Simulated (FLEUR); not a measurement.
# GdCd: exchange couplings by hand from total energies

Aim: get Heisenberg couplings of GdCd from the energies of collinear orders, with pencil and paper, and test them on an order left out of the fit.

Method: PBE with U = 6 eV on Gd f; all-electron FLAPW, Dirac cores, scalar-relativistic bands, in FLEUR MaX-R8.1.

## (1) The structure

The structure is cubic, space group Pm-3m (No. 221). Conventional cell: a = 3.760 Å, b = 3.760 Å, c = 3.760 Å, α = 90.00°, β = 90.00°, γ = 90.00°. Nearest to Gd lie 8 Cd at 3.26 Å. Nearest to Cd lie 8 Gd at 3.26 Å. Farther neighbours are not listed.

Coordinates:

```cif
data_structure
_symmetry_space_group_name_H-M 'Pm-3m'
_symmetry_Int_Tables_number 221
_cell_length_a 3.7596
_cell_length_b 3.7596
_cell_length_c 3.7596
_cell_angle_alpha 90.000
_cell_angle_beta 90.000
_cell_angle_gamma 90.000
_cell_volume 53.14
loop_
_atom_site_label
_atom_site_type_symbol
_atom_site_symmetry_multiplicity
_atom_site_Wyckoff_symbol
_atom_site_fract_x
_atom_site_fract_y
_atom_site_fract_z
_atom_site_occupancy
Gd1 Gd 1 b 0.50000 0.50000 0.50000 1
Cd1 Cd 1 a 0.00000 0.00000 0.00000 1
```

The cell comes from a database of computed structures and need not be the stable phase.

## (2) The parallel order

All energies count from this run. A Hubbard U acts on the open shell, since semilocal functionals spread its electrons too much.

The file n_mmp_mat seeds the f occupations with whole cubic orbitals by Hund's first rule, so that the U acts from the first pass. inpgen writes inp.xml from crystal.txt; cutoffs, mixing, functional, smearing and local orbitals are then set in the file. The k list default-1 (kpts.xml, not shown) is a Γ-centred 6×6×6 mesh; where the ranks do not divide the number of points, some are split in two of half the weight.

File inp.xml:

```
<?xml version="1.0" encoding="UTF-8" standalone="no"?>
<fleurInput fleurInputVersion="0.39">
   <comment>
      GdCd
   </comment>
   <calculationSetup>
      <cutoffs Kmax="3.6" Gmax="10.8" GmaxXC="10.8" numbands="0"/>
      <scfLoop itmax="130" minDistance="0.0001" maxIterBroyd="15" imix="Anderson" alpha="0.05" precondParam="0.0" spinf="2.0" sdNocoIR="T"/>
      <coreElectrons ctail="T" frcor="F" kcrel="0" coretail_lmax="0"/>
      <xcFunctional name="pbe" relativisticCorrections="F"/>
      <magnetism jspins="2"/>
      <soc l_soc="F" theta="0.0" phi="0.0" spav="F"/>
      <expertModes spex="0" secvar="F"/>
      <geometryOptimization l_f="F" forcealpha="1.0" forcemix="BFGS" epsdisp="0.00001" epsforce="0.00001"/>
      <ldaU l_linMix="F" mixParam="0.05" spinf="1.0"/>
   </calculationSetup>
   <cell>
      <bzIntegration valenceElectrons="36.0" mode="hist" fermiSmearingEnergy="0.00293995">
         <kPointListSelection listName="default-1"/>
         <xi:include xmlns:xi="http://www.w3.org/2001/XInclude" href="kpts.xml"> </xi:include>
      </bzIntegration>
      <xi:include xmlns:xi="http://www.w3.org/2001/XInclude" href="sym.xml"> </xi:include>
      <bulkLattice scale="1.0">
         <bravaisMatrix>
            <row-1>    7.1045892802777475     0.0000000000000000     0.0000000000000000</row-1>
            <row-2>    0.0000000000000000     7.1045892802777475     0.0000000000000000</row-2>
            <row-3>    0.0000000000000000     0.0000000000000000     7.1045892802777475</row-3>
         </bravaisMatrix>
      </bulkLattice>
   </cell>
   <atomSpecies>
      <species name="Gadolinium7.001" element="Gd" atomicNumber="64">
         <mtSphere radius="2.8" gridPoints="925" logIncrement="0.014"/>
         <atomicCutoffs lmax="10" lnonsphr="8"/>
         <electronConfig flipSpins="F">
            <coreConfig>(1s1/2) (2s1/2) (2p1/2) (2p3/2) (3s1/2) (3p1/2) (3p3/2) (4s1/2) (3d3/2) (3d5/2) (4p1/2) (4p3/2) (4d3/2) (4d5/2)</coreConfig>
            <valenceConfig>(5s1/2) (5p1/2) (5p3/2) (6s1/2) (4f5/2) (4f7/2) (5d3/2) (5d5/2)</valenceConfig>
            <stateOccupation state="(4f5/2)" spinUp="2.5005" spinDown="0.4995"/>
            <stateOccupation state="(4f7/2)" spinUp="4.0" spinDown="0.0"/>
            <stateOccupation state="(5d3/2)" spinUp="0.4" spinDown="0.0"/>
            <stateOccupation state="(5d5/2)" spinUp="0.6" spinDown="0.0"/>
         </electronConfig>
         <energyParameters s="6" p="6" d="5" f="4"/>
         <ldaU l="3" U="6.0" J="0.0" l_amf="F"/>
         <lo type="SCLO" l="0" n="5" eDeriv="0"/>
         <lo type="SCLO" l="1" n="5" eDeriv="0"/>
      </species>
      <species name="Cadmium (Cd)" element="Cd" atomicNumber="48">
         <mtSphere radius="2.8" gridPoints="925" logIncrement="0.014"/>
         <atomicCutoffs lmax="10" lnonsphr="8"/>
         <electronConfig flipSpins="F">
            <coreConfig>(1s1/2) (2s1/2) (2p1/2) (2p3/2) (3s1/2) (3p1/2) (3p3/2) (4s1/2) (3d3/2) (3d5/2)</coreConfig>
            <valenceConfig>(4p1/2) (4p3/2) (5s1/2) (4d3/2) (4d5/2)</valenceConfig>
         </electronConfig>
         <energyParameters s="5" p="5" d="4" f="4"/>
         <lo type="SCLO" l="1" n="4" eDeriv="0"/>
      </species>
   </atomSpecies>
   <atomGroups>
      <atomGroup species="Gadolinium7.001">
         <relPos label="                   1">1.000/2.000 1.000/2.000 1.000/2.000</relPos>
         <force calculate="T" relaxXYZ="TTT"/>
      </atomGroup>
      <atomGroup species="Cadmium (Cd)">
         <relPos label="                   2">.0000000000 .0000000000 .0000000000</relPos>
         <force calculate="T" relaxXYZ="TTT"/>
      </atomGroup>
   </atomGroups>
   <output dos="F" band="F" slice="F">
      <bandDOS minEnergy="-.5*Htr" maxEnergy="0.5*Htr" sigma="0.015" storeEVData="T"/>
      <plotting iplot="0" polar="F">
         <plot TwoD="T" vec1="  1.0  0.0  0.0" vec2="  0.0  1.0  0.0" vec3="  0.0  0.0  1.0" zero="  0.0  0.0  0.0" file="plot"/>
      </plotting>
      <moessbauerParams electricFieldGradient="F" isomerShift="F" coreHyperfine="F" valenceHyperfine="F"/>
   </output>
</fleurInput>
```

File crystal.txt:

```
GdCd
&input film=F cartesian=F /
3.75958674000  0.00000000000  0.00000000000
0.00000000000  3.75958674000  0.00000000000
0.00000000000  0.00000000000  3.75958674000
1.8897261246
1.0 1.0 1.0

2
64 0.50000000000  0.50000000000  0.50000000000 : 7.001
48 0.00000000000  0.00000000000  0.00000000000

&kpt div1=6 div2=6 div3=6 gamma=T /
```

Command:

```bash
$ OMP_NUM_THREADS=1 inpgen -f crystal.txt > inpgen.log  # inp.xml is then edited as shown
$ OMP_NUM_THREADS=1 mpirun -n 4 fleur_MPI > fleur.log
```

What it wrote:

```text
Welcome to FLEUR        (www.flapw.de)
      MaX-Release 8.1          (www.max-centre.eu)

 ========== k-point set info ==========
 Selected k-point list: default-1
 k-point list type: mesh
 6 x 6 x 6
 Number of k points: 20

 [... set-up left out ...]
 Iteration:     1   Distance:      22.14383504 me/bohr^3
 Iteration:     2   Distance:      21.10842445 me/bohr^3
 Iteration:     3   Distance:       6.42422149 me/bohr^3
 Iteration:     4   Distance:       2.47067105 me/bohr^3
 Iteration:     5   Distance:       0.70974511 me/bohr^3
[...]
[... left out ...]
            <freeEnergy value="-16876.6019767062"/>
            <extrapolationTo0K value="-16876.6013739259"/>
         </totalEnergy>
         [... left out ...]
         <ldaUDensityMatrixConvergence>
            <distance spin="1" distance="0.000000"/>
            <distance spin="2" distance="0.000000"/>
         </ldaUDensityMatrixConvergence>
         <densityConvergence units="me/bohr^3">
            <chargeDensity spin="1" distance="0.0000344720"/>
            <chargeDensity spin="2" distance="0.0000167535"/>
            <overallChargeDensity distance="0.0000349162"/>
            <spinDensity distance="0.0000414591"/>
         </densityConvergence>
      </iteration>
```

It took 15 s on 4 MPI ranks of Arm Neoverse V1, shared host; peak memory 0.27 GiB; 59 s of CPU time.

Spin moment in the muffin-tin sphere by atom:

| atom | spin moment in the muffin-tin sphere (μB) |
| --- | --- |
| Gd1 | 7.35 |
| Cd2 | 0.03 |

Numbers from this step:

```
free energy                                                       : -459235.7349 eV
program's band gap on this mesh (in a metal only a level spacing) : 0.03238 eV
magnetization                                                     : 7.740 μB
final state                                                       : ferromagnetic
```

After 18 cycles the largest moment stands at 7.35 μB.

## (3) The orders used for the fit

The other orders were run with the same settings, on meshes that hold the same points. Free energies are divided by the number of Gd atoms; q is in fractions of the reciprocal vectors of the first run's cell.

| order | atoms | mesh | free energy (eV) | eV per Gd | largest moment (μB) |
| --- | --- | --- | --- | --- | --- |
| F + | 2 | 6×6×6 | -459235.7349 | -459235.7349 | 7.35 |
| AF q=(0,0,1/2) +- | 4 | 6×6×3 | -918471.4011 | -459235.7006 | 7.30 |

## (4) Counting neighbours

With E = −Σ J e_i·e_j over ordered pairs of unit vectors, turning a neighbour from parallel to opposed costs 2J a Gd atom. So an order lies 2 Σ n J over the parallel one, n being the opposed neighbours in each shell.

| shell | distance (Å) | neighbours | opposed in AF q=(0,0,1/2) +- | opposed in AF q=(1/2,1/2,1/2) +- |
| --- | --- | --- | --- | --- |
| J1 | 3.76 | 6 | 2 | 6 |
| J2 | 5.32 | 12 | 8 | 0 |

Only J1 is kept.

## (5) Solving

```
2 × 2 × J1 = +34.3 meV    (AF q=(0,0,1/2) +-)
J1 = +8.57 meV
```

## (6) The test

The couplings now give the orders that were left out:

```
2 × 6 × (+8.57) = +102.8 meV    (AF q=(1/2,1/2,1/2) +-)
```

The runs themselves:

| order | atoms | mesh | free energy (eV) | eV per Gd | largest moment (μB) | over the parallel order (meV) | foretold (meV) |
| --- | --- | --- | --- | --- | --- | --- | --- |
| AF q=(1/2,1/2,1/2) +- | 4 | 3×6×6 | -918471.3010 | -459235.6505 | 7.19 | +84.4 | +102.8 |

## (7) One more shell

One try is to add the next shell, though changing moments can also cause the miss. Both differences then fix both couplings, and no order is left for a test.

```
2 × 2 × J1 + 2 × 8 × J2 = +34.3 meV    (AF q=(0,0,1/2) +-)
2 × 6 × J1 = +84.4 meV    (AF q=(1/2,1/2,1/2) +-)
J1 = +7.03 meV
J2 = +0.39 meV
```

## (8) Mean-field temperature

```
gain of F + over disorder = (6 − 2 × 0) × (+7.03) + (12 − 2 × 0) × (+0.39) = 46.9 meV
T = 2 × 46.9 / (3 × 0.08617) = 363 K
```

## (9) What came out

```
effective coupling of the reversed pairs, counted on J1 (Gd–Gd at 3.76 Å) : 8.57 meV
largest miss on the orders left out                                       : 18 meV
J1 with two shells                                                        : 7.03 meV
J2 with two shells                                                        : 0.39 meV
mean-field ordering temperature                                           : 363 K
```

**Reading.** The model misses the order left out by 18 meV, 22 % of the largest distance from the parallel order, so it holds only roughly. With the next shell added the couplings are J1 = +7.03 and J2 = +0.39 meV, untested. The largest moments of the orders differ by 2.1 % of the greatest. One difference fixes one number: it sums all reversed shells and need not be the coupling of the nearest one, even in sign. Mean field overstates the temperature of the model, and classical spins understate it for small quantum spins, by up to the factor (S+1)/S. The f shell is half filled, so the spin-only picture is fair.

[Logs and program files are shortened in this print: banners, set-up blocks, solver, clock and traceback lines can be left out without a mark of their own.]

[Logs are printed without paths, hosts, clocks, repeated set-up lines and the standing remarks that a program may print on its own settings, such as how far it seeks lower states.]

[Hosts, paths, dates, database ids (printed as entryN), source tags and the programs' standing remarks are cut or masked in the printed files.]

[Where a cell is said to come from a database of computed structures, the database is the Materials Project.]
